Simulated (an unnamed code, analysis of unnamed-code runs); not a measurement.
# Cs_Na in Na2MoO4 (Fd-3m), charge −1, part 2 of 2

Aim: the structure, spin and electronic states of Cs_Na in Na2MoO4 (Fd-3m) with charge −1. The model is a cell of 56 host atoms with 1 Na taken out and 1 Cs put in.

unnamed code; plane-wave PAW DFT, PBEsol; relaxation and single points of a defect supercell at fixed charge in a uniform background.

So far: The structure; Geometry, PBEsol.

## Step 2: Geometry, PBEsol (continued)

Level of this step: plane-wave PAW DFT, PBEsol; relaxation of all atoms of a defect supercell at fixed charge in a uniform background; PAW set soft_1 (unnamed code).

The steps of the relaxation:

| step | energy less that of the first step (eV) | largest force component (eV/Å) |
| --- | --- | --- |
| 1 | 0.0000 | 4.4153 |
| 2 | -3.0750 | 1.3902 |
| 3 | -3.8797 | 0.2652 |
| 4 | -4.0012 | 0.1164 |
| 5 | -4.0102 | 0.0963 |
| 6 | -4.0151 | 0.0130 |
| 7 | -4.0151 | 0.0070 |

The atoms that moved most (Å, from the sites as typed, ahead of the random displacement, the mean shift of all atoms taken out):

| atom | dx | dy | dz | length |
| --- | --- | --- | --- | --- |
| O25 | 0.095 | -0.382 | 0.095 | 0.405 |
| O34 | -0.381 | 0.095 | -0.094 | 0.404 |
| O30 | -0.094 | 0.094 | -0.380 | 0.403 |
| O44 | 0.378 | -0.093 | 0.093 | 0.400 |
| O54 | 0.093 | -0.093 | 0.377 | 0.400 |
| O50 | -0.092 | 0.376 | -0.092 | 0.398 |
| Mo21 | -0.005 | -0.135 | -0.005 | 0.135 |
| Mo18 | -0.134 | -0.005 | 0.005 | 0.134 |

The largest force component ends at 0.0070 eV/Å, within the tolerance of 0.01 eV/Å. The energy fell by 4.02 eV, counted from the randomly displaced start.

Neighbours of Cs14 at the end:

| atom | distance (Å) |
| --- | --- |
| O30 | 2.761 |
| O34 | 2.761 |
| O25 | 2.761 |
| O50 | 2.763 |
| O54 | 2.763 |
| O44 | 2.763 |
| Na2 | 3.275 |
| Na10 | 3.278 |
| Na7 | 3.278 |
| Na9 | 3.278 |
| Na6 | 3.279 |
| Na4 | 3.281 |

## Step 3: Single point

This run also reports how far each state near the gap is spread, and the spin density at the nuclei.

Input file qm1_M1.point/input.yaml:

```yaml
crystal:
  checkpoint: "../qm1_M1.relax_smeared.run"
  host: checkpoint
total_charge: -1
basis:
  ecutwfc: 420
  xc_grid: 2
hamiltonian:
  xc: pbesol
  pseudopotentials: { kind: paw, paw: { folder: soft_1 }, xc_functional: pbe }
kpoints:
  mp_grid: { grid: [1, 1, 1] }
magnetization:
  spin_polarized: true
  initial_magnetization: 1
  spin_locking: { lock_magnetization: hard }
scf:
  occupations: { method: fermi_dirac, width: 0.01 }
  max_iter: 100
output:
  forces: true
  eigenvalues: true
  charged_corrections:
    epsilon: 2.94
    static_epsilon: 6.43
    defect_position: [0.375, 0.625, 0.875]
  eigenstates: { localisation: true }
  populations: true
  efg: {}
  band_densities: [{ bands: [v1, v1] }, { bands: [c1, c1] }]
  write_density: true
  write_potential: true
  volumetric_format: npy
  elf: true
checkpoint:
  read: "../qm1_M1.relax_smeared.run"
  write: "../qm1_M1.point.run"
  compress: false
  write_wavefunctions: false
  write_every: 100000
```

Started as:

```sh
$ dft run input.yaml --threads 4 --pin off --max-ram 11304MiB --backend cpu --events-out ev --progress --plain --runs-dir out
```

Numbers of over 12 decimals in the logs are rounded to 6 here.

Output:

```text
[...]
crystal.checkpoint: the structure is that of <dir>, a `relax` run, at its step 7: its result, under pbesol at a charge of -1 e; 56 atoms read, 0 with a starting moment; crystal.structure_sha256 for this input is
Mo, Cs: output.efg is read without spin–orbit coupling, which moves field gradients at and beside such atoms by some per cent and up to a factor of two; PAW files take it under magnetization.noncollinear and magnetization.spin_orbit
[...]
Crystal: 56 atoms, lattice volume = 750.087 Å³
Basis set: ecut = 420 eV, 14771 PW (Γ), exchange–correlation on 128×128×128 points (8 copies of the dense FFT grid, shifted against one another)
Bands: 281, of which v1, the nominal top of the filled ones, is band 225 counted from 1 (224 counted from 0)
Symmetry: 1 space group operations
[...]
k-points: 1
[...]
Stability of the state it starts from, as read at its close in the collinear treatment: not read negative (Ritz values of 1 − χ₀K, real part plus size of imaginary part, from 1.1 to 1.2, by its mixing steps under no symmetry); [...]
Starting moments: Σ|m| = 1 μB on 56 of 56 sites; this step starts from the density that it was given
[...]
SCF iter   1: F=—  HF=-84875.401129 eV  |F-HF|=—  |Δ(HF+E_count)|=         —  Δρ=7.65e-7 (↑7.65e-7 ↓7.12e-7)  dr2=3.04e-8  dr2_m=5.79e-11  M=1.000 μB ∫|m|=1.066 μB  β_m=0.30  ethr=2.14e-11  ⟨swp⟩=3.5  Hψ=1390  notcnv=0
[...]
SCF iter   2: F=-84875.401129 eV  HF=-84875.401129 eV  |F-HF|=1.14e-9  |Δ(HF+E_count)|=   4.80e-9  Δρ=2.73e-7 (↑2.73e-7 ↓2.12e-7)  dr2=1.67e-9  dr2_m=4.53e-11  M=1.000 μB ∫|m|=1.066 μB  ethr=6.76e-12  ⟨swp⟩=6.0  Hψ=2381  notcnv=0
SCF 1 converged in 2 iterations: F = -84875.401129 eV  dr2 = 1.67e-9
[...]
SCF converged after 2 iterations
[...]
Magnetization: 1.0000 μB (225.0000 up, 224.0000 down)
Absolute magnetization: 1.0721 μB (∫|ρ↑−ρ↓|, with the PAW one-centre terms)
[...]
Per-site moments (μB) at R_I (Å): [(0.00146713, 0.981914), (0.000293908, 0.943382), (0.00147029, 0.982028), [... 53 left out ...]
Free energy (F): -84875.401129 eV
[...]
Internal energy: -84875.400993 eV  (E = F + TS)
E sigma→0 (E₀):  -84875.401061 eV
Entropy (-TS):   -0.000136 eV (-0.002 meV/atom)
Fermi energy:    8.888896 (↑ 8.890464, ↓ 6.830785) eV
[...]
--- Forces (eV/Å), atoms counted from 1 ---
  atom   1  Na     0.00085881    -0.00052391    -0.00090633
  atom   2  Na    -0.00107720    -0.00030075    -0.00138832
  [... 1 atom left out ...]
  atom   4  Na    -0.00054493     0.00089713    -0.00023975
  [... 2 atoms left out ...]
  atom   7  Na    -0.00033884     0.00002893    -0.00055303
  [... 1 atom left out ...]
  atom   9  Na    -0.00124680     0.00093164    -0.00066195
  [... 4 atoms left out ...]
  atom  14  Cs     0.00436403    -0.00201964     0.00630506
  [... 10 atoms left out ...]
  atom  25  O      0.00176095     0.00158271     0.00245056
  [... 4 atoms left out ...]
  atom  30  O     -0.00248121     0.00156300    -0.00171297
  [... 3 atoms left out ...]
  atom  34  O     -0.00085469     0.00137729    -0.00180496
  [... 9 atoms left out ...]
  atom  44  O     -0.00023881    -0.00208630     0.00197529
  [... 5 atoms left out ...]
  atom  50  O     -0.00350780     0.00104834    -0.00249957
  [... 3 atoms left out ...]
  atom  54  O      0.00163661    -0.00182175     0.00053114
  [... 2 atoms left out ...]
  max |Σ_I F_I| component: 4.59e-5 eV/Å
--- PAW observables at the nuclei: V_zz in 10²¹ V/m², potentials from the cell's mean, atoms counted from 1 ---
  [... 6 lines on atoms farther from the defect left out ...]
  atom   4  Na V_zz =    +1.336274   η = 0.5180   by run symmetry: allowed
            electrostatic potential = -979.418633 V   contact ρ = 5895.296680 e/Å³   contact ρ_s (e/Å³): all electrons +0.023082, valence +0.022260
  [... 4 lines on atoms farther from the defect left out ...]
  atom   7  Na V_zz =    +1.338238   η = 0.5191   by run symmetry: allowed
[...]
atom   9  Na V_zz =    +1.337601   η = 0.5195   by run symmetry: allowed
[...]
atom  14  Cs V_zz =   +12.603956   η = 0.0010   by run symmetry: allowed
[...]
atom  25  O  V_zz =    +2.329920   η = 0.0392   by run symmetry: allowed
[...]
atom  30  O  V_zz =    +2.330237   η = 0.0395   by run symmetry: allowed
[...]
atom  34  O  V_zz =    +2.330410   η = 0.0382   by run symmetry: allowed
[...]
atom  44  O  V_zz =    +2.325768   η = 0.0318   by run symmetry: allowed
[...]
atom  50  O  V_zz =    +2.323246   η = 0.0312   by run symmetry: allowed
[...]
atom  54  O  V_zz =    +2.325487   η = 0.0322   by run symmetry: allowed
[...]
--- Charged-cell corrections in eV (Makov–Payne, q = -1.000 e, ε = 2.940 of the electrons, 6.430 with the ions) ---
[...]
E_corr1          = +0.764731  (monopole, q²α_M/2εL)
  F Makov-Payne    = n/a  (the rows are of the electrons' constant alone; dft place-levels tells what screens the charge)
[...]
--- Band table (eV) ---
[...]
--- Löwdin populations: 56 sites ---
  site symbol       q [e]    m [muB]
     0     Na      8.2683     0.0087
     1     Na      8.2820     0.0005
  [... 1 atom left out ...]
     3     Na      8.2820     0.0006
  [... 2 atoms left out ...]
     6     Na      8.2820     0.0005
  [... 1 atom left out ...]
     8     Na      8.2820     0.0006
  [... 4 atoms left out ...]
    13     Cs      8.0667     0.0037
  [... 10 atoms left out ...]
    24      O      6.7086     0.0091
  [... 4 atoms left out ...]
    29      O      6.7088     0.0092
  [... 3 atoms left out ...]
    33      O      6.7088     0.0091
  [... 9 atoms left out ...]
    43      O      6.7085     0.0090
  [... 5 atoms left out ...]
    49      O      6.7084     0.0089
  [... 3 atoms left out ...]
    53      O      6.7084     0.0089
  [... 2 atoms left out ...]
  spilling = 0.004904 (of n_electrons = 449.000000)
--- Band densities, each state counted as filled ---
  window                                       electrons  max residual (eV)  cut levels
  bands: [v1, v1]                    1.000000 + 1.000000             2.0e-5           0
  bands: [c1, c1]                    1.000000 + 1.000000             2.9e-5           2
```

It took 16 s on 4 threads of Arm Neoverse V1, shared host; peak memory 1.3 GiB; 57 s of CPU time.

States next to the filling edge at the first k-point, on the run's own zero (eigenstates.tsv). The participation number counts the atoms that a state is spread over, of 56; bands count from 0.

| spin | band | energy (eV) | occupation | participation | largest share on | share |
| --- | --- | --- | --- | --- | --- | --- |
| down | 218 | 4.562 | 1.00 | 23.7 | O45 | 0.07 |
| down | 219 | 4.562 | 1.00 | 23.7 | O39 | 0.07 |
| down | 220 | 4.570 | 1.00 | 19.7 | O28 | 0.06 |
| down | 221 | 4.647 | 1.00 | 22.0 | O25 | 0.07 |
| down | 222 | 4.683 | 1.00 | 14.6 | O25 | 0.14 |
| down | 223 | 4.683 | 1.00 | 14.5 | O34 | 0.15 |
| down | 224 | 8.973 | 0.00 | 20.2 | Mo19 | 0.08 |
| down | 225 | 9.002 | 0.00 | 7.2 | Mo17 | 0.25 |
| down | 226 | 9.002 | 0.00 | 7.2 | Mo17 | 0.25 |
| down | 227 | 9.057 | 0.00 | 10.1 | Mo23 | 0.20 |
| down | 228 | 9.058 | 0.00 | 10.2 | Mo17 | 0.20 |
| up | 219 | 4.550 | 1.00 | 23.6 | O39 | 0.07 |
| up | 220 | 4.551 | 1.00 | 20.2 | O28 | 0.07 |
| up | 221 | 4.625 | 1.00 | 22.7 | O25 | 0.07 |
| up | 222 | 4.660 | 1.00 | 14.9 | O25 | 0.14 |
| up | 223 | 4.660 | 1.00 | 14.8 | O34 | 0.15 |
| up | 224 | 8.819 | 1.00 | 20.1 | Mo18 | 0.08 |
| up | 225 | 8.969 | 0.00 | 10.2 | Mo17 | 0.20 |
| up | 226 | 8.969 | 0.00 | 10.2 | Mo17 | 0.20 |
| up | 227 | 9.018 | 0.00 | 16.9 | Mo23 | 0.14 |
| up | 228 | 9.018 | 0.00 | 16.9 | Mo23 | 0.14 |
| up | 229 | 9.078 | 0.00 | 14.3 | Mo20 | 0.13 |

Under PBEsol at the zone centre alone, the highest filled state is spin up, spread over 20 of 56 atoms, and the lowest empty one, 0.15 eV above it, is spin up, spread over 10 of 56 atoms.

Löwdin populations of the atoms near the centre, and their excess over far atoms of the same element, which can also hold differences between inequivalent host sites (the log counts sites from 0):

| atom | distance from the centre (Å) | electrons | excess |
| --- | --- | --- | --- |
| Cs14 | 0.01 | 8.067 | - |
| O54 | 2.76 | 6.708 | -0.007 |
| O44 | 2.76 | 6.708 | -0.007 |
| O50 | 2.76 | 6.708 | -0.007 |
| O25 | 2.77 | 6.709 | -0.007 |
| O30 | 2.77 | 6.709 | -0.007 |
| O34 | 2.77 | 6.709 | -0.007 |
| Na4 | 3.27 | 8.282 | 0.011 |

The largest moments in the atoms' spheres: Mo18 0.06, Mo20 0.06, Mo21 0.06, Mo24 0.06, Mo22 0.06, Mo19 0.06 μB.

Contact couplings A = (2/3) μ0 ge μB gN μN ρs / (2S h), for each element's most abundant magnetic isotope:

| atom | isotope | distance from the centre (Å) | contact spin density (e/Å³) | A (MHz) |
| --- | --- | --- | --- | --- |
| Cs14 | 133Cs | 0.01 | 0.759 | 66.4 |
| Na11 | 23Na | 5.53 | 0.0989 | 17.3 |
| Na5 | 23Na | 5.54 | 0.0987 | 17.3 |
| Na3 | 23Na | 5.54 | 0.0984 | 17.2 |
| Na1 | 23Na | 5.54 | 0.0982 | 17.2 |
| Na8 | 23Na | 5.53 | 0.0979 | 17.2 |
| Na12 | 23Na | 5.53 | 0.0979 | 17.2 |
| Na16 | 23Na | 6.42 | 0.0541 | 9.5 |
| Na15 | 23Na | 6.42 | 0.0541 | 9.5 |
| Na13 | 23Na | 6.42 | 0.0540 | 9.5 |

Spin density in the ac plane at fractional y = 0.625, through the centre, with atoms of Na and Cs and O within 0.45 Å of it.

Ten even steps from '0' (-0.14 × 1e-2 e/Å³) to '9' (1.58 × 1e-2 e/Å³), each cell a mean:
```
1000000000001110011111012
0022100110000111034211101
3696210000000114797111101
5822110000010013721000111
2200111000110001100110111
1000111100000000001210011
0000111111000001101210000
0000011111100011100100221
0000000014410111110023751
1000000017610111111145231
0000000169100000111121000
0011001145112110111111000
0011100111013210221111000
0026300111011102531110000
0016300111110003411101100
1254000001111027300000001
1232012101111013210000011
1110012202321001110000111
1110011106821000000000121
1111110027410000000110232
1111110048200000000135551
0011110012211000000136100
1011100001111110000001001
2011000000011110000000012
```
Columns run along a (9.1 Å), rows up along c (9.1 Å). Atoms in or near the plane, at fractional coordinates: Na at (0.12, 0.62), Na at (0.63, 0.13), Cs at (0.37, 0.87), Na at (0.87, 0.37), O at (0.38, 0.57), O at (0.88, 0.12), O at (0.07, 0.88), O at (0.62, 0.38), O at (0.12, 0.37), O at (0.68, 0.87), O at (0.37, 0.18), O at (0.87, 0.62).

Valence density in the ac plane at fractional y = 0.625, through the centre, with atoms of Na and Cs and O within 0.45 Å of it. It is the smooth field of the valence electrons, not physical close to the nuclei.

Values in e/Å³, 13 rows by 16 columns, each cell a mean:
```
 1  2  0  0  0  1  1  1  0  0  1  1  0  0  0  0
 3  6  1  0  1  1  0  1  0  1  5  5  1  0  0  0
 1  1  0  0  0  1  1  1  0  0  1  1  0  0  0  0
 0  0  0  0  0  0  0  0  0  0  0  0  0  1  1  0
 0  8 10  1  0  1  2  0  0  0  0  0  1  4  4  1
 0  4  5  0  0  4  6  1  0  0  0  0  0  2  2  0
 0  0  0  0  0  1  1  1  0  0  0  0  0  0  0  0
 0  2  3  1  0  0  0  0  0  3  4  1  0  5  8  1
 0  3  4  1  0  0  0  0  0  2  3  1  0  5  8  1
 0  0  0  0  0  1  1  0  0  0  0  0  0  0  0  0
 0  0  0  0  1  4  6  1  0  3  6  1  0  1  3  1
 0  0  0  0  0  1  1  0  0  5 11  1  0  3  5  1
 0  0  0  0  0  0  0  0  0  0  0  0  0  0  1  0
```
Columns run along a (9.1 Å), rows up along c (9.1 Å). Atoms in or near the plane, at fractional coordinates: Na at (0.12, 0.62), Na at (0.63, 0.13), Cs at (0.37, 0.87), Na at (0.87, 0.37), O at (0.38, 0.57), O at (0.88, 0.12), O at (0.07, 0.88), O at (0.62, 0.38), O at (0.12, 0.37), O at (0.68, 0.87), O at (0.37, 0.18), O at (0.87, 0.62).

ELF in the ac plane at fractional y = 0.625, through the centre, with atoms of Na and Cs and O within 0.45 Å of it. It is the smooth field of the valence electrons, not physical close to the nuclei.

Ten even steps from '0' (0.02) to '9' (0.87), each cell a mean:
```
4676204999996115786200001
8888516997898138999620014
9569617951498249758830027
9889517973698238868720026
7998306999997127887310003
2442003788873014542112210
0011000122210001111146751
0256510234421000001488885
0454620699874100002786796
0454621896785100002798896
0145302885784100000489984
0000001699862113420023321
1466620257521258872001100
2899972012101588895036650
3986884000002786796054461
3986872000002798895055551
2798841134410378873014420
0366411378851022220001100
0011102687883002200157763
2000003875794046640389997
4000004888983154461498688
2000002578751055550498787
1000000011110024410278873
1232001345541000010025521
```
Columns run along a (9.1 Å), rows up along c (9.1 Å). Atoms in or near the plane, at fractional coordinates: Na at (0.12, 0.62), Na at (0.63, 0.13), Cs at (0.37, 0.87), Na at (0.87, 0.37), O at (0.38, 0.57), O at (0.88, 0.12), O at (0.07, 0.88), O at (0.62, 0.38), O at (0.12, 0.37), O at (0.68, 0.87), O at (0.37, 0.18), O at (0.87, 0.62).

From the caveats of place-levels on the PBEsol run of this state at the zone centre alone, each cut to its opening words:

- charge −1 (1 μB): it parts from the run at its places by a charge that spreads by about 2.8 Å along one vector (1.6 Å or more is wide), by its potential at epsilon 2.94, taken [...]
- charge −1 (1 μB): its only k-point is the zone centre, where a defect's energies can be off by tenths of an eV or more
- charge −1 (1 μB): a band-filling correction moves a carrier to the host's band edge, which changes its energy by -0.053 eV
- charge −1 (1 μB): its alignment with the host at atomic sites is doubtful: the mean over the far sites moves by -0.0597 eV from their farther parts to their nearer, more than [...]
- charge −1 (1 μB): flagged: stability check not made

## Step 4: What came out

| Item | Value |
| --- | --- |
| charge | −1 |
| total moment | 1.00 μB, locked in the input |
| energy gained in the first finished relaxation of this state as set up | 4.02 eV, from the randomly displaced start |
| largest displacement from the ideal sites | 0.41 Å |
| neighbours of Cs14 | O 2.76, O 2.76, O 2.76, O 2.76, O 2.76, O 2.76 Å |
| move of Cs14 off its site | 0.01 Å |
| highest filled state at the first k-point | spin up, spread over 20 of 56 atoms |
| lowest empty state at the first k-point | 0.15 eV above it, spin up, spread over 10 of 56 atoms |

At charge −1 the cell relaxes by 4.02 eV from its start (a figure that depends in part on that start) in its first finished relaxation; after the last one (PBEsol) atoms stand up to 0.41 Å from the ideal sites; at the first k-point the highest filled state is spread over 20 of 56 atoms and the lowest empty one lies 0.15 eV above it. place-levels (PBEsol) holds charge −1 at 1 μB, and puts (0/−1) at 4.51 eV (with band filling) above the valence top, with a gap of 4.45 eV. The energy fell by 4.015 eV from the randomly displaced start; against the sites as typed, O25 ends farthest off, by 0.41 Å, once the mean shift is taken out. Against a neutral run at the same places, place-levels reads the difference in charge as wide (2.77 Å where it is widest against the cell, wide from 1.57 Å); the carrier so read can be that of either run. Under PBEsol at the zone centre alone, the place-levels run that reads this state adds a band-filling term of -0.05 eV, which it does where it finds carriers beyond a band edge of the host. Under PBEsol the spin or a carrier reads as spread out; as far as it is, those hyperfine couplings shrink as the cell grows and aren't those of a centre alone. Limits: sampling at the zone centre alone can move energies of charged and open-shell states by tenths of an eV or more in cells of this size; PBEsol makes the gap too small and tends to spread out bound carriers; spin–orbit coupling, which can matter with heavy atoms, is left out.

[Logs are printed without paths, hosts, clocks, repeated set-up lines and the standing remarks that a program may print on its own settings, such as how far it seeks lower states.]

[Hosts, paths, dates, database ids (printed as entryN), source tags and the programs' standing remarks are cut or masked in the printed files.]

[A defect's name tells the site on which it was built; relaxed atoms can leave that site.]

[For some hosts the program warned that the k-mesh of the response run may be too coarse for force constants and the static dielectric constant; such warnings are not shown here.]
